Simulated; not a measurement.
# Formation energy and levels of the vacancy V_F in YOF (R-3m)

Wanted: the transition levels of a vacancy in YOF (R-3m), from a cell of 36 host atoms with 1 F taken out.

Program: an electronic-structure code. Level of theory: place-levels on PBEsol runs: charge-transition levels and formation energies with image-charge correction and potential alignment at the atomic sites. Results are calculated unless marked as measured.

### 1. The starting structure

The cell holds 35 atoms: 12 Y, 12 O and 11 F. Cell: a = 7.548 Å, b = 11.323 Å, c = 6.641 Å, α = 73.5°, β = 73.5°, γ = 60.0°. It derives from YOF (space group R-3m). Nearest the centre at fractional (0.435, 0.623, 0.390): Y30 at 2.42 Å, Y24 at 2.42 Å, Y12 at 2.42 Å, Y8 at 2.42 Å, F35 at 2.58 Å, F17 at 2.58 Å, F29 at 2.58 Å, O27 at 2.70 Å.

Structure file:

```xyz
35
Lattice="-3.7742 6.5371 0.0000 -11.3226 0.0000 0.0000 -1.8871 1.0895 6.2730" Properties=species:S:1:pos:R:3 pbc="T T T"
Y    -1.8871    1.0895    1.4039
Y    -5.6613    3.2685    4.8691
O    -3.7742    2.1790    5.4236
O    -3.7742    2.1790    0.8494
F    -5.6613    3.2685    2.4492
F    -1.8871    1.0895    3.8238
Y    -5.6613    1.0895    1.4039
Y    -9.4355    3.2685    4.8691
O    -7.5484    2.1790    5.4236
O    -7.5484    2.1790    0.8494
F    -5.6613    1.0895    3.8238
Y    -9.4355    1.0895    1.4039
Y   -13.2096    3.2685    4.8691
O   -11.3226    2.1790    5.4236
O   -11.3226    2.1790    0.8494
F   -13.2096    3.2685    2.4492
F    -9.4355    1.0895    3.8238
Y    -3.7742    4.3581    1.4039
Y    -7.5484    6.5371    4.8691
O    -5.6613    5.4476    5.4236
O    -5.6613    5.4476    0.8494
F    -7.5484    6.5371    2.4492
F    -3.7742    4.3581    3.8238
Y    -7.5484    4.3581    1.4039
Y   -11.3226    6.5371    4.8691
O    -9.4355    5.4476    5.4236
O    -9.4355    5.4476    0.8494
F   -11.3226    6.5371    2.4492
F    -7.5484    4.3581    3.8238
Y   -11.3226    4.3581    1.4039
Y   -15.0967    6.5371    4.8691
O   -13.2096    5.4476    5.4236
O   -13.2096    5.4476    0.8494
F   -15.0967    6.5371    2.4492
F   -11.3226    4.3581    3.8238
```

Screening for the image-charge correction: ε∞ = (3.57, 3.57, 3.31), ε0 = (13.25, 13.25, 12.58), computed on the host (DFPT, PBEsol).

The cell's shortest repeat is 6.6 Å.

### 2. The runs of each charge state

Levels follow from differences of total energies between charge states, each relaxed by itself.

The atoms start from small random displacements. Forces are taken at the zone centre alone. The cell holds 1 electron more than the neutral one, with a uniform background that keeps it neutral on the whole.

One state's input; the others differ in charge, spin, start and seed, and in occupations where the table says so.

Contents of qm1.relax/input.yaml:

```yaml
crystal:
  lattice:
    - [-1.8870926, 3.26854026, 0.0]
    - [-3.7741852, 0.0, 0.0]
    - [-1.8870926, 1.08951342, 6.27299346]
  atoms:
    - { symbol: "Y", position: [0.25873487, 0.25873487, 0.22379538] }
    - { symbol: "Y", position: [0.74126513, 0.74126513, 0.77620462] }
    - { symbol: O, position: [0.378469, 0.378469, 0.86459301] }
    - { symbol: O, position: [0.621531, 0.621531, 0.13540699] }
    - { symbol: F, position: [0.86985517, 0.86985517, 0.3904345] }
    - { symbol: F, position: [0.13014483, 0.13014483, 0.6095655] }
  supercell: [2, 3, 1]
  defects: [{ vacancy: 10 }]
total_charge: -1
basis:
  ecutwfc: 420
  xc_grid: 2
hamiltonian:
  xc: pbesol
kpoints:
  mp_grid: { grid: [1, 1, 1] }
scf:
  occupations: { method: fixed }
  max_iter: 60
output:
  forces: true
  charged_corrections:
    epsilon: [3.57, 3.57, 3.31]
    static_epsilon: [13.25, 13.25, 12.58]
relax:
  f_tol: 0.02
  max_steps: 80
  random_displacement: { seed: 4111 }
checkpoint:
  write: "../qm1.relax.run"
  compress: false
  write_wavefunctions: true
  write_every: 100000
```

Launch:

```bash
$ dft run input.yaml --threads 2 --pin off --max-ram 3768MiB --backend cpu --events-out ev --progress --plain --runs-dir out
```

Defect states can disperse in a cell of this size, so the energy is taken again at a 2×2×2 shifted mesh, on the relaxed structure.

The run of this state that the levels use, under PBEsol:

Contents of qm1.point/input.yaml:

```yaml
crystal:
  checkpoint: "../qm1.relax.run"
  host: checkpoint
total_charge: -1
basis:
  ecutwfc: 420
  xc_grid: 2
hamiltonian:
  xc: pbesol
kpoints:
  mp_grid: { grid: [2, 2, 2], shift: [0.5, 0.5, 0.5] }
scf:
  occupations: { method: fermi_dirac, width: 0.01 }
  max_iter: 60
output:
  forces: true
  eigenvalues: true
  charged_corrections:
    epsilon: [3.57, 3.57, 3.31]
    static_epsilon: [13.25, 13.25, 12.58]
    defect_position: [0.434739, 0.623159, 0.391566]
  eigenstates: { localisation: true }
  populations: true
  band_densities: [{ bands: [v1, v1] }, { bands: [c1, c1] }]
  write_density: true
  write_potential: true
  volumetric_format: npy
checkpoint:
  read: "../qm1.relax.run"
  write: "../qm1.point.run"
  compress: false
  write_wavefunctions: false
  write_every: 100000
```

Relaxations under PBEsol at the zone centre alone; times on 2 threads of Arm Neoverse V2, shared host:

```tsv
charge	moment (μB)	occupations	outcome	steps	largest displacement against the far atoms (Å)	time
−1	0	fixed	converged	7	0.11	20 s
0	1	fixed	converged	7	0.07	41 s
+1	0	fixed	converged	10	0.41	30 s
```

Single points under PBEsol at a 2×2×2 shifted mesh; times on 2 threads of Arm Neoverse V2, shared host:

```tsv
charge	moment (μB)	occupations	outcome	time
−1	0	fermi-dirac	converged	37 s
0	1	fermi-dirac	converged	82 s
+1	0	fermi-dirac	converged	35 s
```

Distances (Å) from the ideal centre to the nearest atoms after relaxation with PBEsol:

```tsv
charge	moment (μB)	1.	2.	3.	4.	5.	6.
−1	0	Y 2.32	Y 2.33	Y 2.34	Y 2.36	F 2.61	F 2.64
0	1	Y 2.41	Y 2.42	Y 2.43	Y 2.45	F 2.50	F 2.52
+1	0	F 2.17	F 2.21	F 2.31	Y 2.50	Y 2.52	Y 2.52
```

### 3. place-levels, PBEsol

A charged cell interacts with its images and the background, and its potential has another zero than the host's. place-levels removes the first by a point-charge model, screened by the static dielectric constant since the ions have relaxed around the charge, and the second by comparing potentials at atoms far from the defect.

The host is a run of the defect-free crystal in the same cutoffs, grids and k-points, so that basis and sampling errors cancel in part in the differences. The host is run in a cell of 18 atoms on a matching mesh. Its band edges are searched through the zone by a band path, so the gap is smaller than, or equal to, that on the mesh. Chemical potentials are energies per atom of F (F2 molecule), run with the same functional and cutoff.

Contents of levels.point.yaml:

```yaml
host:
  run: host.point.run
states: [qm1.point.run, q0_M1.point.run, qp1.point.run]
geometry_from:
  qm1.point.run: qm1.relax.run
  q0_M1.point.run: q0_M1.relax.run
  qp1.point.run: qp1.relax.run
  host.point.run: host.relax.run
chemical_potentials:
  F:
    energy: -797.642924
    dataset: <sha256 of the dataset>
```

Launch:

```bash
$ dft place-levels levels.point.yaml -- --threads 2 --pin off --max-ram 3768MiB
```

Numbers of over 12 decimals in the logs are rounded to 6 here.

What it wrote:

```text
[... repeated set-up lines and file paths are left out, and long positions are rounded to six places ...]
(+1/0) 4.210 eV above the valence edge, 0.736 eV under the conduction edge
(0/-1) 4.581 eV above the valence edge, 0.365 eV under the conduction edge
formation energy of charge +1: +2.165 eV with the Fermi level at the valence edge
formation energy of charge 0: +6.375 eV with the Fermi level at the valence edge
formation energy of charge -1: +10.956 eV with the Fermi level at the valence edge
  edges by pbesol, gap 4.945 eV; the host is sampled to repeats of 17.04 Å
  the defect's cells are sampled to repeats of 17.04 Å, like sampling
  charge +1: -61162.4542 eV with its correction of -0.106 eV, at epsilon [13.25, 13.25, 12.58], aligned at sites: -0.3015 eV, mean over 25 atomic sites at or beyond 3.32 Å from the host's site at [0.4354, 0.6237, 0.3904] by the defect at [0.4347, 0.6232, [...]
  charge 0: +0.000 eV for its dipole among its images, +0.000 omitted
  charge -1: -61137.0400 eV with its correction of +0.367 eV, at epsilon [13.25, 13.25, 12.58], aligned at sites: -0.1715 eV, mean over 25 atomic sites at or beyond 3.32 Å from the host's site at [0.4354, 0.6237, 0.3904] by the defect at [0.4347, 0.6232, [...]
  of states[2] (qp1.point.run): how wide its charge is, is not read beside other atoms or cores, and a band state would take no correction. [...]
  of states[0] (qm1.point.run): how wide its charge is, is not read beside other atoms or cores, and a band state would take no correction. [...]
```

The job ended after 0.14 s (2 threads of Arm Neoverse V2, shared host).

Levels between the charges placed, in eV above the valence top:

```tsv
	gap (eV)	(+1/0)	(0/−1)
PBEsol	4.95	4.21	4.58
```

Corrections by state:

```tsv
charge	moment (μB)	image terms and alignment (eV)	band filling (eV)	ε used	over the lowest of its charge, as the program ranks them, band filling apart (eV)
+1	0.0	-0.106	-	principal values (12.58, 13.25, 13.25)	0.000
0	1.0	0.000	-	-	0.000
−1	0.0	0.367	-	principal values (12.58, 13.25, 13.25)	0.000
```

From the program's caveats on the states, each cut to its opening words:

- charge +1, −1: how wide its charge is, is not read beside other atoms or cores, and a band state would take no correction
- charge +1: its alignment with the host at atomic sites is doubtful: the mean over the far sites moves by +0.0565 eV from their farther parts to their nearer, more than [...]
- charge +1: its displacements don't fall off away from the defect: farther atoms stand 0.052 Å off the host's places
- charge −1: its displacements don't fall off away from the defect: farther atoms stand 0.024 Å off the host's places

Chemical potentials of the elements' reference phases, run alike. Formation energies (elemental references), with the Fermi level at the valence top and at the conduction bottom (gap 4.95 eV):

```tsv
charge	at valence top (eV)	at conduction bottom (eV)	correction included (eV)
+1	2.17	7.11	-0.11
0	6.37	6.37	0.00
−1	10.96	6.01	0.37
```

```json
{"Fermi level (eV)": "0.00", "lowest formation energy (eV)": "2.17"}
{"Fermi level (eV)": "0.45", "lowest formation energy (eV)": "2.61"}
{"Fermi level (eV)": "0.90", "lowest formation energy (eV)": "3.06"}
{"Fermi level (eV)": "1.35", "lowest formation energy (eV)": "3.51"}
{"Fermi level (eV)": "1.80", "lowest formation energy (eV)": "3.96"}
{"Fermi level (eV)": "2.25", "lowest formation energy (eV)": "4.41"}
{"Fermi level (eV)": "2.70", "lowest formation energy (eV)": "4.86"}
{"Fermi level (eV)": "3.15", "lowest formation energy (eV)": "5.31"}
{"Fermi level (eV)": "3.60", "lowest formation energy (eV)": "5.76"}
{"Fermi level (eV)": "4.05", "lowest formation energy (eV)": "6.21"}
{"Fermi level (eV)": "4.50", "lowest formation energy (eV)": "6.37"}
{"Fermi level (eV)": "4.95", "lowest formation energy (eV)": "6.01"}
```

Transition levels lie at 4.21 eV (+1/0) and 4.58 eV (0/−1) above the valence top.

### 4. Effect of the sampling

The relaxations' own energies give the levels at their sampling, for comparison.

Contents of levels.relax_mesh.yaml:

```yaml
host:
  run: host.relax.run
states: [qm1.relax.run, q0_M1.relax.run, qp1.relax.run]
chemical_potentials:
  F:
    energy: -797.642924
    dataset: <sha256 of the dataset>
```

Launch:

```bash
$ dft place-levels levels.relax_mesh.yaml -- --threads 2 --pin off --max-ram 3768MiB
```

What it wrote:

```text
(+1/0) 3.987 eV above the valence edge, 0.930 eV under the conduction edge
(0/-1) 4.252 eV above the valence edge, 0.665 eV under the conduction edge
formation energy of charge +1: +2.161 eV with the Fermi level at the valence edge
formation energy of charge 0: +6.148 eV with the Fermi level at the valence edge
formation energy of charge -1: +10.399 eV with the Fermi level at the valence edge
  edges by pbesol, gap 4.916 eV; the host is sampled to repeats of 6.64 Å
[... the lines on each state left out ...]
```

Elapsed: 0.08 s, on 2 threads.

Levels between neighbouring charges, in eV above the valence top:

```tsv
	gap (eV)	(+1/0)	(0/−1)
the zone centre alone	4.92	3.99	4.25
a 2×2×2 shifted mesh	4.95	4.21	4.58
```

Going from the zone centre alone to a 2×2×2 shifted mesh moves the levels that carry no band-filling term by up to 0.33 eV and formation energies against the elements by up to 0.56 eV.

### 5. What a wrong or other choice does

The levels are placed again with one choice changed, to see how much they rest on it.

levels.try0.yaml is levels.point.yaml with these lines changed:

```diff
+epsilon: 4.63
+static_epsilon: 17.32
```

Launch:

```bash
$ dft place-levels levels.try0.yaml -- --threads 2 --pin off --max-ram 3768MiB
```

What it wrote:

```text
(+1/0) 4.242 eV above the valence edge, 0.703 eV under the conduction edge
(0/-1) 4.548 eV above the valence edge, 0.397 eV under the conduction edge
formation energy of charge +1: +2.133 eV with the Fermi level at the valence edge
formation energy of charge 0: +6.375 eV with the Fermi level at the valence edge
formation energy of charge -1: +10.923 eV with the Fermi level at the valence edge
  edges by pbesol, gap 4.945 eV; the host is sampled to repeats of 17.04 Å
[... the lines on each state left out ...]
```

Elapsed: 0.14 s, on 2 threads of Arm Neoverse V2, shared host.

The change: single dielectric constants in place of the tensors, a third over their means.

Levels in eV above the valence top; the changed ones are not the defect's:

```tsv
	gap (eV)	(+1/0)	(0/−1)
changed	4.95	4.24	4.55
as set up	4.95	4.21	4.58
```

The largest shift is 0.03 eV.

### 6. Summary of results

```yaml
gap_of_the_host: 4.95 eV (PBEsol)
level_plus_1_over_0: 4.21 eV above the valence top
level_0_minus_1: 4.58 eV above the valence top
lowest_of_the_charges_placed_just_above_the_valence_top_0p02_ev: +1
lowest_of_the_charges_placed_just_below_the_conduction_bottom_0p02_ev: −1
lowest_formation_energy_at_mid_gap_of_the_charges_run_elemental_references: 4.64 eV
```

In words: Of the charges placed (−1, 0 and +1), the lowest changes at 4.21 eV (+1/0) and 4.58 eV (0/−1) above the valence top, in a gap of 4.95 eV. (0/−1) lies nearer to a band edge than the share of the finite-size correction in it (0.37 eV), and that correction holds for a localised charge alone. Charges above +1 and below −1 were not placed, so these runs say nothing of levels that involve them. States placed: +1 at 0 μB; 0 at 1 μB; −1 at 0 μB. Other spin states or structures, where not listed, weren't placed. Going from the zone centre alone to a 2×2×2 shifted mesh moves the levels that carry no band-filling term by up to 0.33 eV and formation energies against the elements by up to 0.56 eV. Charge −1 ran without spin polarisation alone, with filled and empty levels under 1 eV apart; a triplet, if lower, would move its levels. The program doubts the alignment of potentials for at least one state, a sign that the cell is small. Keep in mind: the images are only 6.6 Å apart; PBEsol makes the gap too small and tends to spread out bound carriers; where a gas molecule sets a chemical potential or the host's formation energy, its binding is uncorrected; force components of up to 0.43 eV/Å remain in a run at the final settings.

[Logs are printed without paths, hosts, clocks, repeated set-up lines and the standing remarks that a program may print on its own settings, such as how far it seeks lower states.]

[Hosts, paths, dates, database ids (printed as entryN), source tags and the programs' standing remarks are cut or masked in the printed files.]

[Where a table of states has a column of steps, it counts the stored structures, which are thinned; the runs took as many ionic steps or more.]

[A defect's name tells the site on which it was built; relaxed atoms can leave that site.]

[For some hosts the program warned that the k-mesh of the response run may be too coarse for force constants and the static dielectric constant; such warnings are not shown here.]
